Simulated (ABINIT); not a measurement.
**Beyond one shot: SnSe2 (P-3m1)**

Wanted: G0W0 and self-consistent gaps of SnSe2 (P-3m1), with the cost of the cycles.

Main program and level: ABINIT 10.8.3; PBEsol and many-body steps on it, plane waves.

**Experimental background.**

- Gap 1.21 ± 0.04 eV: quasiparticle gap from STS band edges on large flat area; scanning tunneling spectroscopy, log dI/dV edge fit; 77.6 K; bulk crystal (n-type SnSe2 region of partially converted crystal) (“Lateral heterostructures formed by thermally converting n-type SnSe2 to p-type SnSe”, 2018, arxiv:1804.01202).

- Gap 1 eV: indirect gap from optical absorption (approximate); optical absorption; bulk crystal (quoted in “Lateral heterostructures formed by thermally converting n-type SnSe2 to p-type SnSe”, 2018, arxiv:1804.01202).

- Gap 1.207 eV: direct band-edge excitonic transition; piezoreflectance; 300 K; bulk crystal (CVT-grown single crystal) (“Temperature Dependent Excitonic Transition Energy and Enhanced Electron-Phonon Coupling in Layered Ternary SnS2-xSex Semiconductors with Fully Tunable Stoichiometry”, 2021, pmc:8069899).

### 1. Starting point

The structure is trigonal, space group P-3m1 (No. 164). Conventional cell: a = 3.811 Å, b = 3.811 Å, c = 6.136 Å, α = 90.00°, β = 90.00°, γ = 120.00°. Nearest to Sn lie 6 Se at 2.68 Å. Nearest to Se lie 3 Sn at 2.68 Å. Farther neighbours and most contacts between anions are not listed.

The cell and positions come from the Crystallography Open Database and are kept as given unless a step says otherwise.

### 2. Empty states on the mesh, 3×3×2 mesh, 154 bands

This step: ABINIT 10.8.3; DFT, PBEsol, plane waves, norm-conserving pseudopotentials.

The sums over transitions need many empty states on a uniform mesh; this step solves for them.

Contents of run.abi:

```
acell 3*1.0 Angstrom
rprim 
  3.810999999987 0.000000000003 0.000000000000
  -1.905499999996 3.300422813810 0.000000000000
  0.000000000000 0.000000000000 6.136000000000
ntypat 2
znucl 50 34
natom 3
typat 1 2 2
xred 
  0.000000000000 0.000000000000 0.000000000000
  0.333333333333 0.666666666667 0.249000000000
  0.666666666667 0.333333333333 0.751000000000
pp_dirpath "pseudos"
pseudos "Sn.upf, Se.upf"
ecut 48
ngkpt 3 3 2
nshiftk 1
shiftk 0 0 0
kptopt 1
chksymbreak 0
iscf -2
irdden 1
istwfk *1
nband 154
nbdbuf 14
tolwfr 1e-09
nstep 60
prtvol 0
indata_prefix "in"
outdata_prefix "out"
tmpdata_prefix "tmp"
```

On the command line:

```bash
> OMP_NUM_THREADS=1 mpirun -n 4 abinit run.abi > log
```

Numbers of over 12 decimals in the logs are rounded to 6 here.

The program printed:

```text
.Version 10.8.3 of ABINIT. v10.8.2 released Aug 2026.

 Symmetries : space group P-3 m 1 (#164); Bravais hP (primitive hexag.)
[... echo of the input left out ...]
== DATASET  1 ==================================================================
-   mpi_nproc: 4, omp_nthreads: 1 (-1 if OMP is not activated)

--- !DatasetInfo
iteration_state: {dtset: 1, }
dimensions: {natom: 3, nkpt: 6, mband: 154, nsppol: 1, nspinor: 1, nspden: 1, mpw: 8305, }
cutoff_energies: {ecut:  48.0, pawecutdg:  -1.0, }
[...]
2.48408    2.49326    2.49326    2.56564    2.56564    2.57989    2.59420    2.62243
   2.62243    2.63235    2.63235    2.64516    2.65318    2.65318    2.68141    2.68731
   2.72241    2.77096
 prteigrs : prtvol=0 or 1, do not print more k-points.

== END DATASET(S) ==============================================================
================================================================================

 -outvars: echo values of variables after computation  --------
            nband         154
             nkpt           6
          spgroup         164
 [... the other variables as echoed above ...]

 Calculation completed.
```

It took 75 s on 4 MPI ranks of Arm Neoverse V1, shared host; peak memory 0.46 GiB.

Numbers from this step:

```
gap                                                           : 1.003 eV
k of the valence top                                          : 0, 0, 0
k of the conduction bottom                                    : 0, 0, 0
least direct gap                                              : 1.003 eV
k points computed                                             : 6
lowest point of the top converged band, above the valence top : 60.4275 eV
```

On this mesh the gap is 1.003 eV.

The density comes from a self-consistent run that is not shown.

### 3. Screening, 3×3×2 mesh, 140 bands, screening to 106.1 eV

The RPA dielectric matrix is built and inverted for each q.

This step: RPA screening on PBEsol, plane waves, norm-conserving pseudopotentials.

Changes to run.abi since step 2:

```diff
@@ -21,10 +21,11 @@
 chksymbreak 0
-iscf -2
-irdden 1
 istwfk *1
-nband 154
-nbdbuf 14
-tolwfr 1e-09
-nstep 60
-prtvol 0
+occopt 1
+irdwfk 1
+optdriver 3
+nband 140
+ecuteps 3.9
+inclvkb 2
+awtr 1
+symchi 1
 indata_prefix "in"
```

The program printed:

```text
.Version 10.8.3 of ABINIT. v10.8.2 released Aug 2026.

 Symmetries : space group P-3 m 1 (#164); Bravais hP (primitive hexag.)
[... echo of the input left out ...]
== DATASET  1 ==================================================================
-   mpi_nproc: 4, omp_nthreads: 1 (-1 if OMP is not activated)

--- !DatasetInfo
iteration_state: {dtset: 1, }
dimensions: {natom: 3, nkpt: 6, mband: 140, nsppol: 1, nspinor: 1, nspden: 1, mpw: 8305, }
cutoff_energies: {ecut:  48.0, pawecutdg:  -1.0, }
electrons: {nelect:   7.00000000E+01, charge:   0.00000000E+00, occopt:   1.00000000E+00, tsmear:   1.00000000E-02, }

 SCREENING: Calculation of the susceptibility and dielectric matrices

 Based on a program developped by R.W. Godby, V. Olevano, G. Onida, and L. Reining.
 Incorporated in ABINIT by V. Olevano, G.-M. Rignanese, and M. Torrent.
.Using double precision arithmetic ; gwpc =  8

[... cell and pseudopotentials left out ...]
--------------------------------------------------------------------------------

 ==== K-mesh for the wavefunctions ====
 Number of points in the irreducible wedge :     6
[... list of points left out ...]
 Together with 12 symmetry operations and time-reversal symmetry
 yields    18 points in the full Brillouin Zone.

 ==== Q-mesh for the screening function ====
 Number of points in the irreducible wedge :     6
[... list of points left out ...]
 Together with 12 symmetry operations and time-reversal symmetry
 yields    18 points in the full Brillouin Zone.

 setmesh: FFT mesh size selected  =    25x   25x   48
          total number of points  =        30000

 vcoul_init : cutoff-mode = AUXILIARY_FUNCTION
 q-points for optical limit:   1
     1)      0.000010    0.000020    0.000030

- screening: taking advantage of time-reversal symmetry
- Maximum band index for partially occupied states nbvw = 35
- Remaining bands to be divided among processors   nbcw = 105
- Number of bands treated by each node ~26

 Number of electrons calculated from density =   70.0000; Expected =   70.0000
 average of density, n =  0.134403
 r_s =    1.2111
 omega_plasma =   35.3638 [eV]

 calculating chi0 at frequencies [eV] :
  1    0.000000E+00    0.000000E+00
  2    0.000000E+00    3.536384E+01

--------------------------------------------------------------------------------
  q-point number  1        q = ( 0.000000, 0.000000, 0.000000) [r.l.u.]
--------------------------------------------------------------------------------
[... chi0 elements left out ...]
 For q-point:  0.000010 0.000020 0.000030
  dielectric constant =  22.0191
  dielectric constant without local fields =  25.0135

  Average fulfillment of the sum rule on Im[epsilon] for q-point    1 :     38.19  [%]
[... wings left out ...]
  q-point number  2        q = ( 0.333333, 0.000000, 0.000000) [r.l.u.]
--------------------------------------------------------------------------------
[... chi0 elements left out ...]
  Average fulfillment of the sum rule on Im[epsilon] for q-point    2 :     40.98  [%]

 [... 4 further q-points ...]
```

Wall time 52 s (4 MPI ranks); peak memory 1.2 GiB.

Numbers from this step:

| Property | Result |
| --- | --- |
| ε∞ with local fields, on this mesh, along the program's q direction | 22.02 |
| the same without local fields | 25.01 |
| plasma frequency | 35.36 eV |
| plane waves in the screening matrix | 197 |

Local fields lower ε∞ by 12 %. On a Γ-centred mesh this coarse the value itself is usually too large, while a short band sum pulls it down.

### 4. G0W0

The self-energy is evaluated for the states that the input lists, and the levels follow from it, in one-shot runs by the linearised quasiparticle equation.

This step: G0W0 on PBEsol, plane waves, norm-conserving pseudopotentials.

Changes to run.abi since step 3:

```diff
@@ -24,8 +24,17 @@
 irdwfk 1
-optdriver 3
+optdriver 4
 nband 140
+gwcalctyp 0
+ecutsigx 48
+symsigma 1
+nkptgw 2
+kptgw 
+  0.0000000000 0.0000000000 0.0000000000
+  0.0000000000 0.0000000000 0.5000000000
+bdgw 
+  33 37
+  34 37
 ecuteps 3.9
-inclvkb 2
-awtr 1
-symchi 1
+irdscr 1
+ppmodel 1
 indata_prefix "in"
```

The program printed:

```text
.Version 10.8.3 of ABINIT. v10.8.2 released Aug 2026.

 Symmetries : space group P-3 m 1 (#164); Bravais hP (primitive hexag.)
[... echo of the input left out ...]
== DATASET  1 ==================================================================
-   mpi_nproc: 4, omp_nthreads: 1 (-1 if OMP is not activated)

--- !DatasetInfo
iteration_state: {dtset: 1, }
dimensions: {natom: 3, nkpt: 6, mband: 140, nsppol: 1, nspinor: 1, nspden: 1, mpw: 8305, }
cutoff_energies: {ecut:  48.0, pawecutdg:  -1.0, }
electrons: {nelect:   7.00000000E+01, charge:   0.00000000E+00, occopt:   1.00000000E+00, tsmear:   1.00000000E-02, }

 SIGMA: Calculation of the GW corrections

 Based on a program developped by R.W. Godby, V. Olevano, G. Onida, and L. Reining.
 Incorporated in ABINIT by V. Olevano, G.-M. Rignanese, and M. Torrent.
.Using double precision arithmetic ; gwpc =  8

[... cell and pseudopotentials left out ...]
--------------------------------------------------------------------------------

 ==== K-mesh for the wavefunctions ====
 Number of points in the irreducible wedge :     6
[... list of points left out ...]
 Together with 12 symmetry operations and time-reversal symmetry
 yields    18 points in the full Brillouin Zone.

 ==== Q-mesh for screening function ====
 Number of points in the irreducible wedge :     6
[... list of points left out ...]
 Together with 12 symmetry operations and time-reversal symmetry
 yields    18 points in the full Brillouin Zone.

 vcoul_init : cutoff-mode = AUXILIARY_FUNCTION
 q-points for optical limit:   1
     1)      0.000010    0.000020    0.000030
 setmesh: FFT mesh size selected  =    40x   40x   75
          total number of points  =       120000

 Number of electrons calculated from density =   70.0000; Expected =   70.0000
 average of density, n =  0.134403
 r_s =    1.2111
 omega_plasma =   35.3638 [eV]

 === KS Band Gaps ===
  >>>> For spin  1
   Minimum direct gap =   1.0032 [eV], located at k-point      :   0.0000  0.0000  0.0000
   Fundamental gap    =   1.0032 [eV], Top of valence bands at :   0.0000  0.0000  0.0000
                                       Bottom of conduction at :   0.0000  0.0000  0.0000
 SIGMA fundamental parameters:
 PLASMON POLE MODEL  1
 number of plane-waves for SigmaX                 8305
 number of plane-waves for SigmaC and W            197
 number of plane-waves for wavefunctions          8305
 number of bands                                   140
 number of independent spin polarizations            1
 number of spinorial components                      1
 number of k-points in IBZ                           6
 number of q-points in IBZ                           6
 number of symmetry operations                      12
 number of k-points in BZ                           18
 number of q-points in BZ                           18
 number of frequencies for dSigma/dE                 9
 frequency step for dSigma/dE [eV]                0.25
 number of omega for Sigma on real axis              0
 max omega for Sigma on real axis  [eV]           0.00
 zcut for avoiding poles [eV]                     0.10

 EPSILON^-1 parameters (SCR file):
 dimension of the eps^-1 matrix on file            197
 dimension of the eps^-1 matrix used               197
 number of plane-waves for wavefunctions          8305
 number of bands                                   140
 number of q-points in IBZ                           6
 number of frequencies                               2
 number of real frequencies                          1
 number of imag frequencies                          1

 matrix elements of self-energy operator (all in [eV])

 Perturbative Calculation

--- !SelfEnergy_ee
iteration_state: {dtset: 1, }
kpoint     : [   0.000,    0.000,    0.000, ]
spin       : 1
KS_gap     :    1.003
QP_gap     :    1.630
Delta_QP_KS:    0.627
data: !SigmaeeData |
     Band     E0 <VxcDFT>   SigX SigC(E0)      Z dSigC/dE  Sig(E)    E-E0       E
       33   5.142 -14.707 -16.793   2.023   0.789  -0.268 -14.756  -0.049   5.092
       34   5.142 -14.707 -16.793   2.023   0.789  -0.268 -14.756  -0.049   5.092
       35   5.529 -14.771 -16.704   1.884   0.791  -0.264 -14.810  -0.039   5.490
       36   6.532 -14.025 -10.040  -3.258   0.808  -0.237 -13.437   0.588   7.120
       37   8.382 -11.722  -7.060  -4.095   0.813  -0.231 -11.261   0.461   8.843

--- !SelfEnergy_ee
iteration_state: {dtset: 1, }
kpoint     : [   0.000,    0.000,    0.500, ]
spin       : 1
KS_gap     :    2.632
QP_gap     :    3.382
Delta_QP_KS:    0.750
data: !SigmaeeData |
     Band     E0 <VxcDFT>   SigX SigC(E0)      Z dSigC/dE  Sig(E)    E-E0       E
       34   5.296 -14.861 -16.895   1.991   0.790  -0.267 -14.895  -0.034   5.262
       35   5.296 -14.861 -16.895   1.991   0.790  -0.267 -14.895  -0.034   5.262
       36   7.929 -14.784 -10.433  -3.457   0.801  -0.248 -14.068   0.716   8.644
       37   8.345 -11.999  -7.340  -4.082   0.814  -0.229 -11.530   0.469   8.814

== END DATASET(S) ==============================================================
================================================================================

 -outvars: echo values of variables after computation  --------
           etotal      0.0000000000E+00
            nband         140
             nkpt           6
          spgroup         164
 [... the other variables as echoed above ...]

 Calculation completed.
```

The job ended after 8.8 s (4 MPI ranks; peak memory 1.1 GiB; 35 s of CPU time).

Numbers from this step:

- G0W0 gap on the points computed: 1.63 eV
- starting gap on the mesh: 1.003 eV
- k of the valence top: 0, 0, 0
- k of the conduction bottom: 0, 0, 0
- Z at the valence top: 0.791
- Z at the conduction bottom: 0.808
- least direct G0W0 gap on the computed points: 1.63 eV

The gap on the mesh goes from 1.00 eV to 1.63 eV, a correction of +0.63 eV.

### 5. evGW0, cycle 1

This step: evGW0 on PBEsol, plane waves, norm-conserving pseudopotentials.

Changes to run.abi since step 4:

```diff
@@ -26,12 +26,20 @@
 nband 140
-gwcalctyp 0
+gwcalctyp 10
 ecutsigx 48
 symsigma 1
-nkptgw 2
+nkptgw 6
 kptgw 
   0.0000000000 0.0000000000 0.0000000000
+  0.3333333333 0.0000000000 0.0000000000
+  0.3333333333 0.3333333333 0.0000000000
   0.0000000000 0.0000000000 0.5000000000
+  0.3333333333 0.0000000000 0.5000000000
+  0.3333333333 0.3333333333 0.5000000000
 bdgw 
-  33 37
-  34 37
+  30 39
+  30 39
+  30 39
+  30 39
+  30 39
+  30 39
 ecuteps 3.9
```

The program printed:

```text
.Version 10.8.3 of ABINIT. v10.8.2 released Aug 2026.

 Symmetries : space group P-3 m 1 (#164); Bravais hP (primitive hexag.)
[... echo of the input left out ...]
== DATASET  1 ==================================================================
-   mpi_nproc: 4, omp_nthreads: 1 (-1 if OMP is not activated)

--- !DatasetInfo
iteration_state: {dtset: 1, }
dimensions: {natom: 3, nkpt: 6, mband: 140, nsppol: 1, nspinor: 1, nspden: 1, mpw: 8305, }
cutoff_energies: {ecut:  48.0, pawecutdg:  -1.0, }
electrons: {nelect:   7.00000000E+01, charge:   0.00000000E+00, occopt:   1.00000000E+00, tsmear:   1.00000000E-02, }

 SIGMA: Calculation of the GW corrections

 Based on a program developped by R.W. Godby, V. Olevano, G. Onida, and L. Reining.
 Incorporated in ABINIT by V. Olevano, G.-M. Rignanese, and M. Torrent.
.Using double precision arithmetic ; gwpc =  8

[... cell and pseudopotentials left out ...]
--------------------------------------------------------------------------------

 ==== K-mesh for the wavefunctions ====
 Number of points in the irreducible wedge :     6
[... list of points left out ...]
 Together with 12 symmetry operations and time-reversal symmetry
 yields    18 points in the full Brillouin Zone.

 ==== Q-mesh for screening function ====
 Number of points in the irreducible wedge :     6
[... list of points left out ...]
 Together with 12 symmetry operations and time-reversal symmetry
 yields    18 points in the full Brillouin Zone.

 vcoul_init : cutoff-mode = AUXILIARY_FUNCTION
 q-points for optical limit:   1
     1)      0.000010    0.000020    0.000030
 setmesh: FFT mesh size selected  =    40x   40x   75
          total number of points  =       120000

 Number of electrons calculated from density =   70.0000; Expected =   70.0000
[...]
KS_gap     :    1.756
QP_gap     :    2.369
Delta_QP_KS:    0.613
data: !SigmaeeData |
     Band     E_DFT   <VxcDFT>   E(N-1)  <Hhartree>   SigX  SigC[E(N-1)]    Z     dSigC/dE  Sig[E(N)]  DeltaE  E(N)_pert E(N)_diago
[...]
--- !SelfEnergy_ee
iteration_state: {dtset: 1, }
kpoint     : [   0.333,    0.333,    0.500, ]
spin       : 1
KS_gap     :    2.889
QP_gap     :    3.691
Delta_QP_KS:    0.802
data: !SigmaeeData |
     Band     E_DFT   <VxcDFT>   E(N-1)  <Hhartree>   SigX  SigC[E(N-1)]    Z     dSigC/dE  Sig[E(N)]  DeltaE  E(N)_pert E(N)_diago
[...]
38    10.194   -11.520    10.194    21.714    -6.913    -4.077     0.812    -0.232   -11.089     0.430    10.624    10.724
       39    11.704   -11.683    11.704    23.387    -6.514    -4.554     0.801    -0.248   -11.190     0.493    12.197    12.320

 New Fermi energy :        2.340933E-01 Ha ,    6.370004E+00 eV

 === QP Band Gaps ===
  >>>> For spin  1
   Minimum direct gap =   1.7800 [eV], located at k-point      :   0.0000  0.0000  0.0000
   Fundamental gap    =   1.7800 [eV], Top of valence bands at :   0.0000  0.0000  0.0000
                                       Bottom of conduction at :   0.0000  0.0000  0.0000

 writing QP data on file : out_QPS

 Convergence of QP corrections
 >>>>> For spin  1 <<<<<
.  kptgw no:  1; Maximum DeltaE = ( -12.781   0.004) for band index: 10
.  kptgw no:  2; Maximum DeltaE = ( -13.465  -0.005) for band index:  9
.  kptgw no:  3; Maximum DeltaE = (  -0.234   0.001) for band index: 10
.  kptgw no:  4; Maximum DeltaE = (   0.461   0.000) for band index:  7
.  kptgw no:  5; Maximum DeltaE = (  -0.213   0.003) for band index: 10
.  kptgw no:  6; Maximum DeltaE = (   0.756  -0.003) for band index:  7

== END DATASET(S) ==============================================================
================================================================================

 -outvars: echo values of variables after computation  --------
           etotal      0.0000000000E+00
            nband         140
             nkpt           6
          spgroup         164
 [... the other variables as echoed above ...]

 Calculation completed.
```

It took 53 s on 4 MPI ranks; peak memory 1.7 GiB.

This step gave:

* quasiparticle gap on the mesh: 1.780 eV
* gap of the density functional on the mesh: 1.003 eV
* k of the valence top: 0, 0, 0
* k of the conduction bottom: 0, 0, 0
* Z at the valence top: 0.791
* Z at the conduction bottom: 0.808
* least direct quasiparticle gap on the computed points: 1.780 eV

Against G0W0 in ABINIT (3×3×2 mesh, 140 bands, screening to 106.1 eV, Godby-Needs plasmon pole), the gap moves by +0.150 eV. This first cycle still uses the starting levels; it takes the full correction, at all points of the mesh, and its linearised value is 1.630 eV.

### 6. evGW0, cycle 2

The corrected levels of the last cycle go back in.

Changes to run.abi since step 5:

```diff
@@ -47,2 +47,3 @@
 ppmodel 1
+irdqps 1
 indata_prefix "in"
```

The program printed:

```text
.Version 10.8.3 of ABINIT. v10.8.2 released Aug 2026.

 Symmetries : space group P-3 m 1 (#164); Bravais hP (primitive hexag.)
[... echo of the input left out ...]
== DATASET  1 ==================================================================
-   mpi_nproc: 4, omp_nthreads: 1 (-1 if OMP is not activated)

--- !DatasetInfo
iteration_state: {dtset: 1, }
dimensions: {natom: 3, nkpt: 6, mband: 140, nsppol: 1, nspinor: 1, nspden: 1, mpw: 8305, }
cutoff_energies: {ecut:  48.0, pawecutdg:  -1.0, }
[...]
.  kptgw no:  4; Maximum DeltaE = (  -0.047   0.000) for band index:  7
.  kptgw no:  5; Maximum DeltaE = (   0.030   0.023) for band index: 10
.  kptgw no:  6; Maximum DeltaE = (  -0.101  -0.001) for band index:  7

== END DATASET(S) ==============================================================
================================================================================

 -outvars: echo values of variables after computation  --------
           etotal      0.0000000000E+00
            nband         140
             nkpt           6
          spgroup         164
 [... the other variables as echoed above ...]

 Calculation completed.
```

Run time: 53 s. Hardware: 4 MPI ranks; peak memory 1.7 GiB; 3.5 min of CPU time.

Numbers from this step:

| Item | Value |
| --- | --- |
| quasiparticle gap on the mesh | 1.687 eV |
| gap of the density functional on the mesh | 1.003 eV |
| k of the valence top | 0, 0, 0 |
| k of the conduction bottom | 0, 0, 0 |
| least direct quasiparticle gap on the computed points | 1.687 eV |

Against the cycle before, the gap moves by −0.093 eV.

(Continued in part 2 of 2.)

[Paths, hosts, dates, memory and timing lines, banners, echoed tables and standing remarks are left out of the program output.]

[Logs are printed without paths, hosts, clocks, repeated set-up lines and the standing remarks that a program may print on its own settings, such as how far it seeks lower states.]

[Runs of the session that timed out or met a known fault of the program may be left out.]

[Hosts, paths, dates, database ids (printed as entryN), source tags and the programs' standing remarks are cut or masked in the printed files.]

[G0W0 gaps are taken among the corrected bands and points alone; a level outside them can change the order at an edge.]

[Where the unnamed code stands beside ABINIT at settings called matched, ABINIT's density can come from a denser mesh and the files from another edition; pairs whose starting gaps differed by over 0.03 eV were left out, so agreement reads better than it is.]
